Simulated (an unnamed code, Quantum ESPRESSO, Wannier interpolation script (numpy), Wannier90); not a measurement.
# Do two codes agree on the Hall response of FeGe?, part 2 of 2

Aim: run one cell of FeGe through two programs and see how far the Hall conductivities agree.

unnamed code, and Quantum ESPRESSO with Wannier90; PBE, plane waves, spinors with spin–orbit coupling; Wannier interpolation.

So far. Step 4 (Interpolation on dense meshes): On the meshes from coarse to fine the Hall conductivity along the spin axis at 300 K reads -102, -6 and -26 S/cm. The value is small, and the last step changes it by about 20. Step 5 (Self-consistent run, Quantum ESPRESSO): The run ends ferromagnetic, in the typed pattern.

The database entry behind the starting cell differs from later determinations by our own check (about 0.2 % short), so it need not match the best structure at ambient conditions.

### 6. Non-self-consistent run

Level of this step: PBE plane-wave DFT on spinors with spin-orbit coupling, PseudoDojo norm-conserving fully relativistic potentials (Quantum ESPRESSO).

This interface needs every point of a uniform mesh, without symmetry, and many empty states for the outer window.

nscf.in reads:

```
&control
  calculation = 'nscf', prefix = 'w', outdir = './tmp', pseudo_dir = './pseudo', verbosity = 'low'
/
&system
  ibrav = 0, nat = 8, ntyp = 2
  ecutwfc = 68
  occupations = 'smearing', smearing = 'fd', degauss = 0.003675
  nbnd = 282
  noncolin = .true., lspinorb = .true.
  starting_magnetization(1) = 0.263, angle1(1) = 90.0000, angle2(1) = 45.0000
  nosym = .true., noinv = .true.
/
&electrons
  conv_thr = 1e-09, mixing_beta = 0.4, mixing_mode = 'plain', electron_maxstep = 100, diago_full_acc = .true.
/
CELL_PARAMETERS angstrom
 4.68900000 0.00000000 0.00000000
 0.00000000 4.68900000 0.00000000
 0.00000000 0.00000000 4.68900000
ATOMIC_SPECIES
 Fe 1.0 Fe.upf
 Ge 1.0 Ge.upf
ATOMIC_POSITIONS crystal
 Fe 0.13500000 0.13500000 0.13500000
 Fe 0.36500000 0.86500000 0.63500000
 Fe 0.63500000 0.36500000 0.86500000
 Fe 0.86500000 0.63500000 0.36500000
 Ge 0.84200000 0.84200000 0.84200000
 Ge 0.65800000 0.15800000 0.34200000
 Ge 0.34200000 0.65800000 0.15800000
 Ge 0.15800000 0.34200000 0.65800000
K_POINTS crystal
27
 0.0000000000 0.0000000000 0.0000000000 0.03703704
 0.0000000000 0.0000000000 0.3333333333 0.03703704
 0.0000000000 0.0000000000 0.6666666667 0.03703704
 ... (the rest of the uniform mesh)
```

Run with:

```
> OMP_NUM_THREADS=1 mpirun -n 8 pw.x -nk 8 -in nscf.in > nscf.out
```

The log of the run:

```text
[excerpt: banner, timings and solver notes left out]
[banner, memory and clock lines left out]
     bravais-lattice index     =            0
     lattice parameter (alat)  =       8.8609  a.u.
     unit-cell volume          =     695.7245 (a.u.)^3
     number of atoms/cell      =            8
     number of atomic types    =            2
     number of electrons       =       120.00
     number of Kohn-Sham states=          282
     kinetic-energy cutoff     =      68.0000  Ry
     charge density cutoff     =     272.0000  Ry
[...]
50.6249  50.6427  50.7825  50.8607  51.3791  51.5279  51.7062  51.7926
    53.2693  53.2874  53.6334  53.6447  54.0226  54.0408  54.3569  54.3765
    54.5363  54.5536  55.1334  55.1510  55.4114  55.4508  56.0016  56.0251
    56.2313  56.2665  56.2930  56.3272  56.3456  56.4006  56.7873  56.8820
    57.1233  57.1389
     the Fermi energy is    17.7055 ev
     (compare with:    17.7160 eV, computed in scf)
     XML data file, pseudopotentials, collected wavefunctions
```

### 7. Overlaps, projections and spin matrices

Overlaps between neighbouring points give spreads and the position operator; the spin matrices serve the spin current.

pw2wan.in reads:

```
&inputpp
  outdir = './tmp', prefix = 'w', seedname = 'w'
  write_mmn = .true., write_amn = .true., write_spn = .true., spn_formatted = .true.
/
```

Run with:

```
> OMP_NUM_THREADS=1 mpirun -n 8 pw2wannier90.x -in pw2wan.in > pw2wannier90.out
```

The log of the run:

```text
[excerpt: banner, timings and solver notes left out]
[banner, memory and clock lines left out]
     Reading nscf_save data
     ./tmp/w.save/
     IMPORTANT: XC functional enforced from input :
     Exchange-correlation= PBE
                           (   1   4   3   4   0   0   0)
     Any further DFT definition will be discarded
     Please, verify this is what you really want
     Reading collected, re-writing distributed wavefunctions
      Spin CASE ( non-collinear )
  Wannier mode is: standalone
  -----------------
  *** Reading nnkp
  -----------------
[...]
0.135000    0.135000    0.135000  1  1  1    1.000000
[... cut ...]
  *** Compute  A projections
  Number of local k points =       27
  AMN calculated
  ---------------
  *** Compute  M
  ---------------
  Number of local k points =       27
  MMN calculated
  ------------------
  *** Compute  Spin
  ------------------
  Number of local k points =       27
  SPIN calculated
  *** Orbital terms are not computed
  *** SHC terms are not computed
  ----------------
  *** Write bands
  ----------------
  *** Plot info is not printed
  *** Parity info is not printed
  ------------
  *** Stop pp
  ------------
     Internal routines:
     Internal routines:
```

### 8. Wannier90

The subspace is chosen for smoothness across the zone with the frozen states kept; with no localisation steps the functions are the projections of the trial orbitals on that subspace.

w.win reads:

```
num_wann = 104
num_bands = 210
exclude_bands = 1-72
dis_win_max = 55.88
dis_froz_max = 19.72
dis_num_iter = 100
dis_conv_tol = 1e-7
dis_mix_ratio = 0.8
num_iter = 0
conv_tol = 1e-6
conv_window = 4
num_print_cycles = 50
guiding_centres = true
spinors = true
spn_formatted = true
write_u_matrices = true
begin projections
f=0.135000,0.135000,0.135000:s;p;d
f=0.365000,0.865000,0.635000:s;p;d
f=0.635000,0.365000,0.865000:s;p;d
f=0.865000,0.635000,0.365000:s;p;d
f=0.842000,0.842000,0.842000:s;p
f=0.658000,0.158000,0.342000:s;p
f=0.342000,0.658000,0.158000:s;p
f=0.158000,0.342000,0.658000:s;p
end projections
begin unit_cell_cart
ang
 4.68900000 0.00000000 0.00000000
 0.00000000 4.68900000 0.00000000
 0.00000000 0.00000000 4.68900000
end unit_cell_cart
begin atoms_frac
Fe 0.13500000 0.13500000 0.13500000
Fe 0.36500000 0.86500000 0.63500000
Fe 0.63500000 0.36500000 0.86500000
Fe 0.86500000 0.63500000 0.36500000
Ge 0.84200000 0.84200000 0.84200000
Ge 0.65800000 0.15800000 0.34200000
Ge 0.34200000 0.65800000 0.15800000
Ge 0.15800000 0.34200000 0.65800000
end atoms_frac
mp_grid = 3 3 3
begin kpoints
 0.0000000000 0.0000000000 0.0000000000
 0.0000000000 0.0000000000 0.3333333333
 0.0000000000 0.0000000000 0.6666666667
 ... (the rest of the uniform mesh)
end kpoints
```

Run with:

```
> OMP_NUM_THREADS=1 mpirun -n 8 wannier90.x w > wannier90.out
```

The log of the run:

```text
[excerpt: banners, tables of k-points and intermediate centres left out]
                                    SYSTEM
                                    ------
                              Lattice Vectors (Ang)
                    a_1     4.689000   0.000000   0.000000
                    a_2     0.000000   4.689000   0.000000
                    a_3     0.000000   0.000000   4.689000
                   Unit Cell Volume:     103.09573  (Ang^3)
                        Reciprocal-Space Vectors (Ang^-1)
                    b_1     1.339984   0.000000   0.000000
[...]
 All done: wannier90 exiting
```

Wannier90's subspace iteration was stopped at its cap, which is common practice; the check of the interpolation is the first test of the model.

This step gave:

```
gauge-invariant spread : 71.64 Å²
diagonal spread        : 0.003666 Å²
off-diagonal spread    : 56.23 Å²
total spread           : 127.9 Å²
```

Interpolated by postw90 (geninterp) along a path through the zone, the model misses the run's bands near the Fermi energy by 15 meV r.m.s. (147 meV at most).

### 9. Interpolation on dense meshes

The same sums are made on Wannier90's model.

A script takes Wannier90's subspace and gauge as they are, with no iterations of its own, and reads the exact spin matrices. Pairs of states closer than 0.02 eV are damped in the spin and orbital sums (the key broadening serves the optics alone). Meshes are rounded to multiples of the Wannier mesh, and the results are averaged over the point group, which imposes its zeros and equalities. The key l_leaves_out drops the listed p shells from the orbital operator. Vectors are given as (σ_yz, σ_zx, σ_xy). The axis is that of the majority spin, which the programs print as a positive magnetization (up less down electrons); the magnetic moment of electrons points against their spin, so papers that count along it give the other sign.

berry.in reads:

```
seed = w
model = wannier90
reduce_mesh = true
fermi_energy = 17.71598
temperature = 300
threads = 8
electrons = 48
moments = 0.902 0.921 0.001  0.902 0.921 -0.001  0.919 0.900 0.018  0.919 0.900 -0.018  -0.046 -0.046 -0.000  -0.046 -0.046 0.000  -0.046 -0.046 -0.000  -0.046 -0.046 0.000
meshes = 9 9 9  21 21 21  33 33 33
outer_window = 4.14 55.88
frozen_window = 4.14 19.72
l_leaves_out = 2 5 8 11  # p shells of the metals
broadening = 0.05
plane = -0.0 -0.5 -0.5  0 1 0  0 0 1
plane_points = 61
node_window = 0.2
node_mesh = 10
```

Run with:

```
> python berry.py berry.in
```

The log of the run:

```text
Wannier interpolation of Berry-phase quantities

 bands 210, functions 104, k-points 27 (3 3 3), neighbours 6
 states in the outer window: 198 to 208; frozen: 57 to 59
 subspace: Omega_I = 71.6404 A^2 [...]; least singular value of the projections 3.26e-01; [...]; share on the trial orbitals 0.9655
 total spread 127.8722 A^2
   n      centre (A)                     spread (A^2)
   1    0.6278    0.6278    0.6278     1.8599
   2    0.6278    0.6277    0.6278     1.8599
   3    0.5988    0.6346    0.7201     1.8756
   4    0.5998    0.6341    0.7204     1.8754
   5    0.7209    0.5996    0.6344     1.8753
   6    0.7196    0.5990    0.6344     1.8757
[...]
sums are averaged over 2 operations of the point group (1 with time reversal)
 Fermi level of the model for 48 electrons at 300 K: 17.7201 eV (+4 meV from the typed one)
 model ready after 23 s

 anomalous Hall conductivity at the Fermi level (S/cm)
   mesh            T = 0: yz          zx          xy    |  T: yz          zx          xy       seconds   points summed
    9    9    9        -84.1        22.0         0.0  |       -71.0      -243.3         0.0       5.2       729
   21   21   21          0.3         7.3         0.0  |       -16.4       -19.1         0.0      29.8      5292
   33   33   33        -37.8       -20.7         0.0  |       -30.2       -31.7         0.0     106.9     19602
 mesh 9 9 9: spin Hall z:xy x:yz y:zx     195.9      91.9      65.7; orbital    1275.1    1273.1    1258.8; Nernst  -0.211  -0.645   0.000
 mesh 21 21 21: spin Hall z:xy x:yz y:zx     158.2      92.1      82.3; orbital    1265.1    1273.2    1258.9; Nernst   0.478   0.548   0.000
 mesh 33 33 33: spin Hall z:xy x:yz y:zx     151.0      89.7      77.2; orbital    1264.2    1271.6    1256.5; Nernst   0.648   0.608   0.000
 largest part removed by the averaging on the shifted mesh 9 9 9 (noise of model and mesh): ahc 74, shc 41, ohc 31

 at the Fermi level, T = 300 K: states below 48.001, density of states 7.582 /eV a cell
 anomalous Nernst conductivity yz zx xy (A/(m K)):     0.648     0.608     0.000
 plasma energies xx yy zz (eV):    2.294    2.288    2.294
 spin moment of the model (muB):    3.292    3.292    0.000
 orbital moment about the atoms (muB):   0.1541   0.1541   0.0000
 spin Hall conductivity ((hbar/e) S/cm); rows current, columns field
   x         0.0        0.0      -13.1
             0.0        0.0       89.7
           -60.9       -1.2        0.0
   y         0.0        0.0       -6.3
             0.0        0.0      -67.4
            77.2      -12.0        0.0
   z         1.0      151.0        0.0
             4.4       -2.3        0.0
             0.0        0.0        2.9
 orbital (atom-centred) Hall conductivity ((hbar/e) S/cm); rows current, columns field
   x         0.0        0.0      -19.4
             0.0        0.0     1271.6
             5.9    -1344.0        0.0
   y         0.0        0.0    -1340.5
             0.0        0.0       -6.7
          1256.5       27.6        0.0
   z         1.9     1264.2        0.0
         -1343.3       -1.9        0.0
             0.0        0.0       15.4
 Berry curvature dipole D_ab:   0.0159  -0.0311   0.0000  -0.2816   0.0141   0.0000   0.0000   0.0000  -0.0378

[...]
curvature map on 61 x 61 points: largest |Omega| x y z (A^2)      299.1      461.5      218.1

 touching points of neighbouring bands within 0.2 eV: 40 found (59 s; the search isn't exhaustive)
    k (fractional)              lower band  E-EF (eV)  Chern number
  -0.4929   0.2301  -0.5000       51       0.038 line or unresolved
  -0.4888  -0.1639  -0.5000       51       0.067 line or unresolved
   0.2256  -0.4980   0.5000       51       0.041 line or unresolved
  -0.1637  -0.4892  -0.5000       51       0.067 line or unresolved
   0.2377   0.0114   0.5000       47      -0.140 line or unresolved
   0.4819  -0.4804   0.1197       51       0.082 line or unresolved
   0.4819  -0.4804  -0.1197       51       0.082 line or unresolved
  -0.4505   0.4884  -0.5000       51      -0.112 line or unresolved
  -0.2098   0.0246  -0.5000       47      -0.079 line or unresolved
  -0.4824   0.0140   0.0000       47       0.067 line or unresolved
   0.0249  -0.4822   0.0000       47       0.066 line or unresolved
  -0.0911   0.3509  -0.5000       49       0.135 line or unresolved
   0.3436   0.0151  -0.5000       49       0.142 line or unresolved
   0.1089   0.3509  -0.5000       49       0.130 line or unresolved
   0.2382   0.3505  -0.2744       49       0.019 line or unresolved
  -0.3671   0.0161  -0.5000       49       0.127 line or unresolved
  -0.0167  -0.4937   0.4204       50       0.102 line or unresolved
   0.2855   0.3359   0.3287       48      -0.089 line or unresolved
   0.0427  -0.3853  -0.5000       49       0.130 line or unresolved
  -0.0566  -0.1847  -0.5000       47      -0.083 line or unresolved
  -0.4996  -0.3473   0.3489       47      -0.180 line or unresolved
   0.2149   0.2285   0.2130       48       0.049 line or unresolved
  -0.1873  -0.1783  -0.1863       49       0.118       -1
   0.1434  -0.2847  -0.5000       49       0.167 line or unresolved
  -0.3749   0.2626   0.4462       50       0.019 line or unresolved
   0.0141   0.0240   0.1240       47       0.061       -1
   0.4722  -0.0017  -0.4398       50       0.106 line or unresolved
  -0.2000   0.2103   0.2207       48       0.062       -1
   0.2131   0.1147  -0.1923       48       0.095 line or unresolved
   0.4722  -0.0017   0.4398       50       0.106 line or unresolved
   0.4057   0.1618  -0.3100       49       0.119 line or unresolved
  -0.0739   0.2153   0.5000       47      -0.135 line or unresolved
   0.1261   0.2153   0.5000       47      -0.148 line or unresolved
   0.4772   0.3524  -0.3594       48      -0.185 line or unresolved
  -0.2963   0.2998   0.3548       48      -0.078 line or unresolved
  -0.4732   0.3798   0.0000       49       0.115 line or unresolved
   0.4684  -0.0730  -0.3773       49       0.125 line or unresolved
  -0.3912   0.4714   0.0000       49       0.128 line or unresolved
   0.1983   0.2427   0.2455       49       0.062 line or unresolved
  -0.4195   0.4964   0.0000       50       0.112 line or unresolved

 done after 282 s
```

The job ended after 4.7 min (8 threads; peak memory 1.3 GiB; 23 min of CPU time).

The model follows the run's bands within 1.5 eV of the Fermi energy to 15 meV r.m.s. and 147 meV at worst, inside the 50 and 400 meV that were set as limits.

On the meshes from coarse to fine the Hall conductivity along the spin axis at 300 K reads -222, -25 and -44 S/cm. The last step changes it by about 43 %, so the sum is not converged.

### 10. The two chains compared

Potentials: norm-conserving in the unnamed code, norm-conserving in Quantum ESPRESSO (the same PseudoDojo files). Cutoffs 860 and 925.2 eV, self-consistent meshes 4×4×4 and 4×4×4, smearing 0.05 and 0.05 eV.

```
                                              quantity  unnamed  Quantum ESPRESSO
          Hall conductivity along the spin axis (S/cm)      -26               -44
miss along the path near the Fermi energy, r.m.s. (eV)  0.02107            0.0149
```

The runs together, line zx. Table of anomalous Hall conductivity, zx by shift of the Fermi energy, zero at the neutral filling:

```
shift of the Fermi energy (eV)  unnamed (S/cm)  Quantum ESPRESSO (S/cm)
                         -1.50            118                     88.4
                         -1.40           -169                    -53.7
                         -1.30           -273                     -257
                         -1.20          -42.7                    -44.4
                         -1.10            138                       83
                         -1.00          -97.5                     -120
                         -0.90           -134                     -124
                         -0.80           -198                     -168
                         -0.65           -594                     -578
                         -0.55           -361                     -350
                         -0.45           -246                     -285
                         -0.35           -300                     -340
                         -0.25           -239                     -238
                         -0.15            -62                    -80.9
                         -0.05           24.3                     11.7
                          0.00          -18.8                    -31.7
                          0.05          -52.2                    -68.3
                          0.15          -12.6                    -43.9
                          0.25          -13.6                    -17.9
                          0.35          -41.1                    -34.1
                          0.45          -78.8                      -69
                          0.55          -85.1                    -85.5
                          0.65          -75.5                     -120
                          0.80           -102                     -145
                          0.90            -49                    -92.3
                          1.00          -24.5                    -54.3
                          1.10          -59.1                    -59.4
                          1.20          -46.6                    -41.5
                          1.30          -41.3                    -29.6
                          1.40          -57.8                    -13.8
                          1.50          -18.5                    -77.6
```

### 11. What came out

| Property | Result |
| --- | --- |
| Hall conductivity along the spin axis, the unnamed code | -26 S/cm |
| Hall conductivity along the spin axis, Quantum ESPRESSO | -44 S/cm |

At the Fermi energy the Hall values are small in both programs, -26 and -44. In doubt for the unnamed code: the Hall value (not converged in the mesh; on the coarsest mesh the averaging over the point group removed a part that isn't small against it). A shift of the Fermi energy by ±0.1 eV moves the largest component of the unnamed-code model between -52.2 and 24.3 S/cm, so doping, disorder or another functional can change it much. The curve is so steep there that the model's miss of 21 meV alone stands for about 16 S/cm. In doubt for Quantum ESPRESSO: the Hall value (not converged in the mesh; on the coarsest mesh the averaging over the point group removed a part that isn't small against it). Over the scan the two curves (zx) lie furthest apart at a shift of -1.40 eV (-169 against -53.7), which is 19 % of the larger curve's peak. Both models are summed by one script on like meshes, so this tests the states and the Wannier functions, not the sum. The spin operators differ too: projected for the unnamed code, exact for Quantum ESPRESSO. postw90, at 0 K, on coarse meshes and at the typed Fermi energy, gives a Hall vector of (-72, -38, 9) S/cm on 12×12×12; sums at 0 K on such meshes scatter, so these are rough checks. The self-consistent runs give net moments of 4.56 and 4.57 μB a cell. No headline spin Hall value is taken, since the listed components don't have their spin along these moments. Only the intrinsic part is computed; wherever there are carriers, scattering adds side-jump and skew parts of either sign. The typed magnetic state was kept; it was not shown to be the lowest, and a real sample may order otherwise.

[Logs and program files are shortened in this print: banners, set-up blocks, solver, clock and traceback lines can be left out without a mark of their own.]

[Logs are printed without paths, hosts, clocks, repeated set-up lines and the standing remarks that a program may print on its own settings, such as how far it seeks lower states.]

[Hosts, paths, dates, database ids (printed as entryN), source tags and the programs' standing remarks are cut or masked in the printed files.]

[Where a cell is said to come from a database of computed structures, the database is the Materials Project.]

[Lattice constants of own cells that a recipe calls measured were typed without a cited source.]

[This study's Quantum ESPRESSO runs used version 7.5.]
